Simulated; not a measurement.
# Localised basis functions on I-43d (COD entry) Si3N4, size series (28 atoms), part 2 of 3

Wanted: errors and times of a linear-scaling basis for I-43d (COD entry) Si3N4, size series (28 atoms). A setting counts as converged where the r.m.s. difference of forces stays under 1 % of the r.m.s. force.

Kohn-Sham DFT, PBE, PAW (set soft_2), plane waves.

So far. Step 4 (Support functions medium): Forces differ from the reference by 0.52 meV/Å r.m.s., 0.054 % of their size, well within a tolerance of 1 %; the energy by -2.9 meV/atom. It took 44 s and 9 cycles; the reference's time can't be set against it, since the two runs asked for unlike analyses. Step 5 (Support functions high): Forces differ from the reference by 0.28 meV/Å r.m.s., 0.029 % of their size, well within a tolerance of 1 %; the energy by -3.0 meV/atom.

### 7. Support functions medium, radius 3.28 Å

Level of this step: Kohn-Sham DFT, PBE, PAW (set soft_2), localised support functions (medium).

The radius confines each support function; a larger one gives more freedom and more work per atom.

The input, input.yaml:

```yaml
crystal:
  lattice:
    - [6.4747, 0.0, 0.0]
    - [0.0, 6.4747, 0.0]
    - [0.0, 0.0, 6.4747]
  atoms:
    [... the 28 atom lines of step 2 ...]
kpoints:
  mp_grid: { grid: [2, 2, 2] }
hamiltonian:
  xc: pbe
scf:
  occupations: { method: fixed }
  eigensolver: { kind: { support_functions: { accuracy: medium, radius: 3.28 } } }
  max_iter: 150
output:
  forces: true
  eigenvalues: true
```

Launch:

```console
> dft run input.yaml --threads 4 --pin off --max-ram 8192MiB --backend cpu --events-out ev --progress --plain --runs-dir out
```

Numbers of over 12 decimals in the logs are rounded to 6 here.

The program printed:

```text
[...]
Crystal: 28 atoms, lattice volume = 271.431 Å³
Basis set: ecut = 420 eV, 5377 PW (Γ), exchange–correlation on 90×90×90 points (8 copies of the dense FFT grid, shifted against one another)
Bands: 77, of which v1, the nominal top of the filled ones, is band 64 counted from 1 (63 counted from 0)
Symmetry: 1 space group operations
k-points: 8
[...]
SCF iter   1: F=—  HF=-13806.163079 eV  |F-HF|=—  |Δ(HF+E_count)|=         —  Δρ=1.50e-1  dr2=6.48e1  ethr=1.00e-1
[...]
SCF iter   8: F=—  HF=-13800.002051 eV  |F-HF|=—  |Δ(HF+E_count)|=   2.24e-3  Δρ=6.22e-5  dr2=4.37e-6  ethr=1.89e-8  κ⁻¹=8.9e-7(r=6)
SCF iter   9: F=-13800.003541 eV  HF=-13800.003541 eV  |F-HF|=1.29e-8  |Δ(HF+E_count)|=   1.49e-3  Δρ=1.15e-5  dr2=2.08e-7  ethr=3.41e-9
SCF 1 converged in 9 iterations: F = -13800.019672 eV  dr2 = 2.08e-7
[...]
SCF converged after 9 iterations
[...]
Free energy (F): -13800.019672 eV
[...]
Internal energy: -13800.019672 eV  (E = F + TS)
E sigma→0 (E₀):  -13800.019672 eV
Fermi energy:    9.467552 eV
[...]
Σ components = -13800.019672   (vs F -13800.019672, Δ=0.00e0)
--- Forces (eV/Å), atoms counted from 1 ---
  atom   1  Si    -0.07385984    -1.43124483    -1.34187244
  atom   2  Si     0.55234907     0.16172590    -0.45286395
  atom   3  Si    -1.38838672     0.99894908    -0.74827605
  atom   4  Si    -0.85572188     0.78017488    -0.76414399
[...]
atom  28  N     -0.76953277    -0.90265114    -0.35596407
  max |Σ_I F_I| component: 1.11e-3 eV/Å
--- Band table (eV; the first three rows and the last of 8) ---
[...]
```

Wall time 39 s (4 threads of Arm Neoverse V2, shared host); peak memory 0.95 GiB; 2.2 min of CPU time.

Keys that differ from the reference: support_functions.accuracy = "medium", support_functions.radius = 3.28 and scf.max_iter = 150.

Forces differ from the reference by 0.58 meV/Å r.m.s., 0.061 % of their size, well within a tolerance of 1 %; the energy by -2.9 meV/atom. It took 39 s and 9 cycles; the reference's time can't be set against it, since the two runs asked for unlike analyses.

### 8. Support functions medium, radius 3.52 Å

The radius confines each support function; a larger one gives more freedom and more work per atom.

input.yaml, the sections that differ from step 7:

```yaml
scf:
  occupations: { method: fixed }
  eigensolver: { kind: { support_functions: { accuracy: medium, radius: 3.52 } } }
  max_iter: 150
# crystal, kpoints, hamiltonian, output: as in step 7
```

The program printed:

```text
[...]
Crystal: 28 atoms, lattice volume = 271.431 Å³
Basis set: ecut = 420 eV, 5377 PW (Γ), exchange–correlation on 90×90×90 points (8 copies of the dense FFT grid, shifted against one another)
Bands: 77, of which v1, the nominal top of the filled ones, is band 64 counted from 1 (63 counted from 0)
Symmetry: 1 space group operations
k-points: 8
[...]
SCF iter   1: F=—  HF=-13807.104809 eV  |F-HF|=—  |Δ(HF+E_count)|=         —  Δρ=1.51e-1  dr2=6.53e1  ethr=1.00e-1
[...]
SCF iter   8: F=—  HF=-13800.011691 eV  |F-HF|=—  |Δ(HF+E_count)|=   1.26e-3  Δρ=6.53e-5  dr2=4.87e-6  ethr=2.16e-8  κ⁻¹=8.9e-7(r=6)
SCF iter   9: F=-13800.012474 eV  HF=-13800.012474 eV  |F-HF|=6.88e-9  |Δ(HF+E_count)|=   7.82e-4  Δρ=1.17e-5  dr2=1.79e-7  ethr=3.80e-9
SCF 1 converged in 9 iterations: F = -13800.019774 eV  dr2 = 1.79e-7
[...]
SCF converged after 9 iterations
[...]
Free energy (F): -13800.019774 eV
[...]
Internal energy: -13800.019774 eV  (E = F + TS)
E sigma→0 (E₀):  -13800.019774 eV
Fermi energy:    9.467482 eV
[...]
Σ components = -13800.019774   (vs F -13800.019774, Δ=0.00e0)
--- Forces (eV/Å), atoms counted from 1 ---
  atom   1  Si    -0.07393563    -1.43131708    -1.34147648
  atom   2  Si     0.55366037     0.16099240    -0.45378572
  atom   3  Si    -1.38730015     0.99853097    -0.74933218
  atom   4  Si    -0.85578480     0.77940164    -0.76476509
[...]
atom  28  N     -0.76966935    -0.90298047    -0.35522166
  max |Σ_I F_I| component: 5.24e-4 eV/Å
--- Band table (eV; the first three rows and the last of 8) ---
[...]
```

Wall time 43 s (4 threads); peak memory 1.1 GiB; 2.5 min of CPU time.

Keys that differ from the reference: support_functions.accuracy = "medium", support_functions.radius = 3.52 and scf.max_iter = 150.

Forces differ from the reference by 0.35 meV/Å r.m.s., 0.037 % of their size, well within a tolerance of 1 %; the energy by -2.9 meV/atom. It took 43 s and 9 cycles; the reference's time can't be set against it, since the two runs asked for unlike analyses.

### 9. Support functions medium, radius 3.73 Å

The radius confines each support function; a larger one gives more freedom and more work per atom.

input.yaml, the sections that differ from step 8:

```yaml
scf:
  occupations: { method: fixed }
  eigensolver: { kind: { support_functions: { accuracy: medium, radius: 3.73 } } }
  max_iter: 150
# crystal, kpoints, hamiltonian, output: as in step 8
```

The program printed:

```text
[...]
Crystal: 28 atoms, lattice volume = 271.431 Å³
Basis set: ecut = 420 eV, 5377 PW (Γ), exchange–correlation on 90×90×90 points (8 copies of the dense FFT grid, shifted against one another)
Bands: 77, of which v1, the nominal top of the filled ones, is band 64 counted from 1 (63 counted from 0)
Symmetry: 1 space group operations
k-points: 8
[...]
SCF iter   1: F=—  HF=-13807.197825 eV  |F-HF|=—  |Δ(HF+E_count)|=         —  Δρ=1.51e-1  dr2=6.58e1  ethr=1.00e-1
[...]
SCF iter   8: F=—  HF=-13800.015163 eV  |F-HF|=—  |Δ(HF+E_count)|=   7.99e-4  Δρ=6.66e-5  dr2=5.61e-6  ethr=2.45e-8  κ⁻¹=9.3e-7(r=6)
SCF iter   9: F=-13800.015642 eV  HF=-13800.015642 eV  |F-HF|=3.59e-8  |Δ(HF+E_count)|=   4.79e-4  Δρ=1.28e-5  dr2=2.30e-7  ethr=4.38e-9
SCF 1 converged in 9 iterations: F = -13800.019631 eV  dr2 = 2.30e-7
[...]
SCF converged after 9 iterations
[...]
Free energy (F): -13800.019631 eV
[...]
Internal energy: -13800.019631 eV  (E = F + TS)
E sigma→0 (E₀):  -13800.019631 eV
Fermi energy:    9.467518 eV
[...]
Σ components = -13800.019631   (vs F -13800.019631, Δ=0.00e0)
--- Forces (eV/Å), atoms counted from 1 ---
  atom   1  Si    -0.07425715    -1.43109576    -1.34133467
  atom   2  Si     0.55392338     0.16093585    -0.45345856
  atom   3  Si    -1.38704875     0.99846899    -0.74923053
  atom   4  Si    -0.85592469     0.77906286    -0.76459216
[...]
atom  28  N     -0.76962462    -0.90269504    -0.35540672
  max |Σ_I F_I| component: 1.99e-4 eV/Å
--- Band table (eV; the first three rows and the last of 8) ---
[...]
```

Wall time 49 s (4 threads); peak memory 1.2 GiB.

Keys that differ from the reference: support_functions.accuracy = "medium", support_functions.radius = 3.73 and scf.max_iter = 150.

Forces differ from the reference by 0.26 meV/Å r.m.s., 0.028 % of their size, well within a tolerance of 1 %; the energy by -2.9 meV/atom. It took 49 s and 9 cycles; the reference's time can't be set against it, since the two runs asked for unlike analyses.

### 10. Support functions medium, radius 4.06 Å

The radius confines each support function; a larger one gives more freedom and more work per atom.

input.yaml, the sections that differ from step 9:

```yaml
scf:
  occupations: { method: fixed }
  eigensolver: { kind: { support_functions: { accuracy: medium, radius: 4.06 } } }
  max_iter: 150
# crystal, kpoints, hamiltonian, output: as in step 9
```

The program printed:

```text
[...]
Crystal: 28 atoms, lattice volume = 271.431 Å³
Basis set: ecut = 420 eV, 5377 PW (Γ), exchange–correlation on 90×90×90 points (8 copies of the dense FFT grid, shifted against one another)
Bands: 77, of which v1, the nominal top of the filled ones, is band 64 counted from 1 (63 counted from 0)
Symmetry: 1 space group operations
k-points: 8
[...]
SCF iter   1: F=—  HF=-13807.090616 eV  |F-HF|=—  |Δ(HF+E_count)|=         —  Δρ=1.52e-1  dr2=6.63e1  ethr=1.00e-1
[...]
SCF iter   8: F=—  HF=-13800.017375 eV  |F-HF|=—  |Δ(HF+E_count)|=   4.76e-4  Δρ=6.79e-5  dr2=6.58e-6  ethr=2.82e-8  κ⁻¹=9.6e-7(r=6)
SCF iter   9: F=-13800.017644 eV  HF=-13800.017644 eV  |F-HF|=9.17e-8  |Δ(HF+E_count)|=   2.68e-4  Δρ=1.58e-5  dr2=3.67e-7  ethr=5.14e-9
SCF 1 converged in 9 iterations: F = -13800.019600 eV  dr2 = 3.67e-7
[...]
SCF converged after 9 iterations
[...]
Free energy (F): -13800.019600 eV
[...]
Internal energy: -13800.019600 eV  (E = F + TS)
E sigma→0 (E₀):  -13800.019600 eV
Fermi energy:    9.467538 eV
[...]
Σ components = -13800.019600   (vs F -13800.019600, Δ=0.00e0)
--- Forces (eV/Å), atoms counted from 1 ---
  atom   1  Si    -0.07440610    -1.43106550    -1.34118133
  atom   2  Si     0.55373965     0.16090381    -0.45341010
  atom   3  Si    -1.38685597     0.99837795    -0.74912890
  atom   4  Si    -0.85599556     0.77914827    -0.76449828
[...]
atom  28  N     -0.76982665    -0.90252771    -0.35547863
  max |Σ_I F_I| component: 2.10e-4 eV/Å
--- Band table (eV; the first three rows and the last of 8) ---
[...]
```

It took 61 s on 4 threads; peak memory 1.4 GiB.

Keys that differ from the reference: support_functions.accuracy = "medium", support_functions.radius = 4.06 and scf.max_iter = 150.

Forces differ from the reference by 0.24 meV/Å r.m.s., 0.025 % of their size, well within a tolerance of 1 %; the energy by -2.9 meV/atom. It took 61 s and 9 cycles; the reference's time can't be set against it, since the two runs asked for unlike analyses.

### 11. Support functions medium, radius 4.57 Å

The radius confines each support function; a larger one gives more freedom and more work per atom.

input.yaml, the sections that differ from step 10:

```yaml
scf:
  occupations: { method: fixed }
  eigensolver: { kind: { support_functions: { accuracy: medium, radius: 4.57 } } }
  max_iter: 150
# crystal, kpoints, hamiltonian, output: as in step 10
```

The program printed:

```text
[...]
Crystal: 28 atoms, lattice volume = 271.431 Å³
Basis set: ecut = 420 eV, 5377 PW (Γ), exchange–correlation on 90×90×90 points (8 copies of the dense FFT grid, shifted against one another)
Bands: 77, of which v1, the nominal top of the filled ones, is band 64 counted from 1 (63 counted from 0)
Symmetry: 1 space group operations
k-points: 8
[...]
SCF iter   1: F=—  HF=-13807.078646 eV  |F-HF|=—  |Δ(HF+E_count)|=         —  Δρ=1.52e-1  dr2=6.65e1  ethr=1.00e-1
[...]
SCF iter   8: F=—  HF=-13800.018552 eV  |F-HF|=—  |Δ(HF+E_count)|=   2.76e-4  Δρ=6.94e-5  dr2=7.31e-6  ethr=3.14e-8  κ⁻¹=8.6e-7(r=6)
SCF iter   9: F=-13800.018694 eV  HF=-13800.018694 eV  |F-HF|=1.61e-7  |Δ(HF+E_count)|=   1.42e-4  Δρ=1.84e-5  dr2=5.28e-7  ethr=5.71e-9
SCF 1 converged in 9 iterations: F = -13800.019613 eV  dr2 = 5.28e-7
[...]
SCF converged after 9 iterations
[...]
Free energy (F): -13800.019613 eV
[...]
Internal energy: -13800.019613 eV  (E = F + TS)
E sigma→0 (E₀):  -13800.019613 eV
Fermi energy:    9.467601 eV
[...]
Σ components = -13800.019613   (vs F -13800.019613, Δ=0.00e0)
--- Forces (eV/Å), atoms counted from 1 ---
  atom   1  Si    -0.07441904    -1.43108269    -1.34116830
  atom   2  Si     0.55375107     0.16091846    -0.45340467
  atom   3  Si    -1.38683977     0.99845808    -0.74905506
  atom   4  Si    -0.85599329     0.77915050    -0.76449977
[...]
atom  28  N     -0.76981179    -0.90254770    -0.35549559
  max |Σ_I F_I| component: 1.49e-4 eV/Å
--- Band table (eV; the first three rows and the last of 8) ---
[...]
```

It took 90 s on 4 threads; peak memory 1.8 GiB.

Keys that differ from the reference: support_functions.accuracy = "medium", support_functions.radius = 4.57 and scf.max_iter = 150.

Forces differ from the reference by 0.23 meV/Å r.m.s., 0.024 % of their size, well within a tolerance of 1 %; the energy by -2.9 meV/atom. It took 90 s and 9 cycles; the reference's time can't be set against it, since the two runs asked for unlike analyses.

### 12. Another try, on a changed input

A doubtful change is made on purpose, to see how the program answers.

This step: Kohn-Sham DFT, PBE+U, PAW (set soft_2), plane waves.

input.yaml, the sections that differ from step 11:

```yaml
hamiltonian:
  xc: pbe
  hubbard: { sites: [{ species: Si, l: p, u_eff: 20.0 }] }
scf:
  occupations: { method: fixed }
  max_iter: 75
output:
  forces: true
# crystal, kpoints: as in step 11
```

The program printed:

```text
Si: projections on atomic orbitals take those of the free atom [Ne] 3s2 3p2, of charge +0.00 (hamiltonian.pseudopotentials.projection_atoms); the dataset's partial waves leave at most 6.1e-8 of an orbital's norm unspanned inside its sphere
N: projections on atomic orbitals take those of the free atom [He] 2s2 2p3, of charge +0.00 (hamiltonian.pseudopotentials.projection_atoms); the dataset's partial waves leave at most 9.3e-9 of an orbital's norm unspanned inside its sphere
[...]
Crystal: 28 atoms, lattice volume = 271.431 Å³
Basis set: ecut = 420 eV, 5377 PW (Γ), exchange–correlation on 90×90×90 points (8 copies of the dense FFT grid, shifted against one another)
Bands: 92, of which v1, the nominal top of the filled ones, is band 64 counted from 1 (63 counted from 0)
Symmetry: 1 space group operations
[...]
k-points: 8
[...]
SCF iter   1: F=—  HF=-13690.668784 eV  |F-HF|=—  |Δ(HF+E_count)|=         —  Δρ=1.98e-1  dr2=1.11e2  ethr=3.10e-3  ⟨swp⟩=4.4  Hψ=2576  notcnv=0  defer=197
[...]
SCF iter   9: F=-13663.251457 eV  HF=-13663.251457 eV  |F-HF|=2.59e-8  |Δ(HF+E_count)|=   1.51e-7  Δρ=4.83e-6  dr2=4.68e-8  ethr=7.81e-11  ⟨swp⟩=3.5  Hψ=2853  notcnv=0
SCF 1 converged in 9 iterations: F = -13663.251457 eV  dr2 = 4.68e-8
[...]
SCF converged after 9 iterations
Free energy (F): -13663.251457 eV
[...]
Internal energy: -13663.251457 eV  (E = F + TS)
E sigma→0 (E₀):  -13663.251457 eV
Fermi energy:    10.707484 eV
[...]
--- Forces (eV/Å), atoms counted from 1 ---
  atom   1  Si     0.04423566    -1.54898684    -1.36444010
  atom   2  Si     0.54869870     0.10203374    -0.41532830
  atom   3  Si    -1.42903253     1.04709154    -0.68099128
  atom   4  Si    -0.93138578     0.76796704    -0.82111504
  atom   5  Si    -1.74240872     0.49666698     1.11469744
  atom   6  Si     1.24470133    -0.75273438    -0.18077730
  atom   7  Si     0.87936188     0.94152435    -1.59573592
  atom   8  Si     0.74440128     1.43446198    -2.13600898
  atom   9  Si     1.28998813     1.51071814     0.88344922
  atom  10  Si    -0.82008243    -1.31696385    -0.40995852
  atom  11  Si    -0.33701388    -0.87723429     3.12934044
  atom  12  Si     0.68248285    -0.35860446    -0.39904709
  atom  13  N      0.01703923     0.52119168    -1.26735547
  atom  14  N     -0.13352228     0.53144867    -0.17876131
[...]
atom  27  N      0.09288630    -0.14460382     1.66452404
  atom  28  N     -0.71543302    -0.94309678    -0.39194855
  max |Σ_I F_I| component: 3.30e-5 eV/Å
Occupation matrices written to <dir>
```

Run time: 4.8 s. Hardware: 4 threads; peak memory 0.96 GiB; 17 s of CPU time.

The SCF closed, but on a changed input, so its numbers are not taken as the system's.

The fault in the input: an enormous U (hamiltonian.hubbard = {"sites": [{"species": "Si", "l": "p", "u_eff": 20.0}]}). The fix is to take out hamiltonian.hubbard.

Against the plane-wave single point:

- r.m.s. difference of force components: 100.2 meV/Å
- longest difference of force vectors: 309.6 meV/Å
- force difference over r.m.s. force: 10.44 %

### 13. Changed: scf.convergence.dr2_threshold = 1e-08

Changed here: scf.convergence.dr2_threshold = 1e-08.

This step: Kohn-Sham DFT, PBE, PAW (set soft_2), plane waves.

input.yaml, the sections that differ from step 12:

```yaml
hamiltonian:
  xc: pbe
scf:
  occupations: { method: fixed }
  convergence: { dr2_threshold: 1.0e-08 }
output:
  forces: true
  stress: true
  populations: intrinsic
  dos:
    method: { smearing: { sigma: 0.1 } }
    de: 0.1
    projected: { site_lists: { "N": ["N"], Si: [Si] } }
  eigenvalues: true
# crystal, kpoints: as in step 12
```

The program printed:

```text
Warning: output.stress: scf.convergence.dr2_threshold = 1e-8 eV is looser than the 2.8e-9 eV advised for a printed stress (1e-10 eV for each atom of the cell: 28). What an SCF threshold leaves in a stress goes as its square root, and in the free energy as the threshold itself, and one threshold admits the most on a small cell: [...]
[...]
Crystal: 28 atoms, lattice volume = 271.431 Å³
Basis set: ecut = 420 eV, 5377 PW (Γ), exchange–correlation on 90×90×90 points (8 copies of the dense FFT grid, shifted against one another)
Bands: 92, of which v1, the nominal top of the filled ones, is band 64 counted from 1 (63 counted from 0)
Symmetry: 1 space group operations
[...]
k-points: 8
[...]
SCF iter   1: F=—  HF=-13799.935589 eV  |F-HF|=—  |Δ(HF+E_count)|=         —  Δρ=2.59e-3  dr2=9.28e-3  ethr=1.77e-3  ⟨swp⟩=5.0  Hψ=2901  notcnv=0  defer=196
[...]
SCF iter   6: F=—  HF=-13799.937792 eV  |F-HF|=—  |Δ(HF+E_count)|=   2.24e-7  Δρ=4.33e-6  dr2=3.72e-8  ethr=8.40e-10  ⟨swp⟩=2.0  Hψ=1007  notcnv=0  defer=190
SCF iter   7: F=-13799.937792 eV  HF=-13799.937792 eV  |F-HF|=6.06e-10  |Δ(HF+E_count)|=   1.96e-8  Δρ=1.52e-6  dr2=5.12e-9  ethr=7.81e-12  ⟨swp⟩=15.8  Hψ=4598  notcnv=0
SCF 1 converged in 7 iterations: F = -13799.937792 eV  dr2 = 5.12e-9
[...]
SCF converged after 7 iterations
Free energy (F): -13799.937792 eV
[...]
Internal energy: -13799.937792 eV  (E = F + TS)
E sigma→0 (E₀):  -13799.937792 eV
Fermi energy:    9.467573 eV
[...]
Σ components = -13799.937792   (vs F -13799.937792, Δ=0.00e0)
--- Forces (eV/Å), atoms counted from 1 ---
  atom   1  Si    -0.07436015    -1.43095824    -1.34095916
  atom   2  Si     0.55365520     0.16087088    -0.45324494
  atom   3  Si    -1.38671618     0.99820461    -0.74885488
  atom   4  Si    -0.85598983     0.77907334    -0.76457510
[...]
atom  28  N     -0.77010682    -0.90254434    -0.35539016
  max |Σ_I F_I| component: 1.20e-5 eV/Å
--- Stress (GPa, compression-positive) ---
        0.449773      -0.748776       1.256168
       -0.748775       3.391353      -0.698752
        1.256169      -0.698752       4.386763
  P = ⅓ Tr σ = 2.7426 GPa (27.426 kbar)
--- Band table (eV; the first three rows and the last of 8) ---
[...]
--- intrinsic populations: 28 sites ---
  site symbol       q [e]
     0     Si      2.5977
     1     Si      2.6184
     2     Si      2.6070
[...]
27      N      6.0487
  spilling = -0.000000 (of n_electrons = 128.000000)
```

Wall time 5.5 s (4 threads); peak memory 0.89 GiB.

The program notes that the SCF threshold is loose for the stress.

Forces differ from the reference by 0.021 meV/Å r.m.s., 0.0022 % of their size, well within a tolerance of 1 %.

### 14. What each setting buys

Differences are against the plane-wave reference (Kohn-Sham DFT, PBE, PAW (set soft_2), plane waves), whose r.m.s. force component is 0.960 eV/Å. Energies are set beside the reference only for runs with its functional, potentials and electron count. Times are for 4 threads of Arm Neoverse V2, shared host. The reference's time includes the DOS, the stress and grids, which some other runs skip.

```csv
run,"Δ force, r.m.s. (meV/Å)",share of r.m.s. force (%),Δ energy (meV/atom),Δ pressure (GPa),Δ gap (eV),cycles,time,host memory (GiB)
reference,-,-,-,-,-,6,6.9 s,0.89
support functions low,0.522,0.0544,-2.93,-,-3.0e-4,9,44 s,1.0
support functions medium,0.522,0.0544,-2.93,-,-3.0e-4,9,44 s,1.0
support functions high,0.282,0.0293,-2.96,-,-1.0e-4,15,2.8 min,2.4
"support functions medium, radius 3.28 Å",0.583,0.0607,-2.92,-,-3.0e-4,9,39 s,0.95
"support functions medium, radius 3.52 Å",0.353,0.0368,-2.93,-,-2.0e-4,9,43 s,1.1
"support functions medium, radius 3.73 Å",0.264,0.0275,-2.92,-,-2.0e-4,9,49 s,1.2
"support functions medium, radius 4.06 Å",0.236,0.0245,-2.92,-,-2.0e-4,9,61 s,1.4
"support functions medium, radius 4.57 Å",0.233,0.0243,-2.92,-,-3.0e-4,9,90 s,1.8
scf.convergence.dr2_threshold = 1e-08,0.021,0.0022,0,-2.0e-4,0,7,5.5 s,0.89
```

[end of part 2 of 3]

[Logs are printed without paths, hosts, clocks, repeated set-up lines and the standing remarks that a program may print on its own settings, such as how far it seeks lower states.]

[Hosts, paths, dates, database ids (printed as entryN), source tags and the programs' standing remarks are cut or masked in the printed files.]
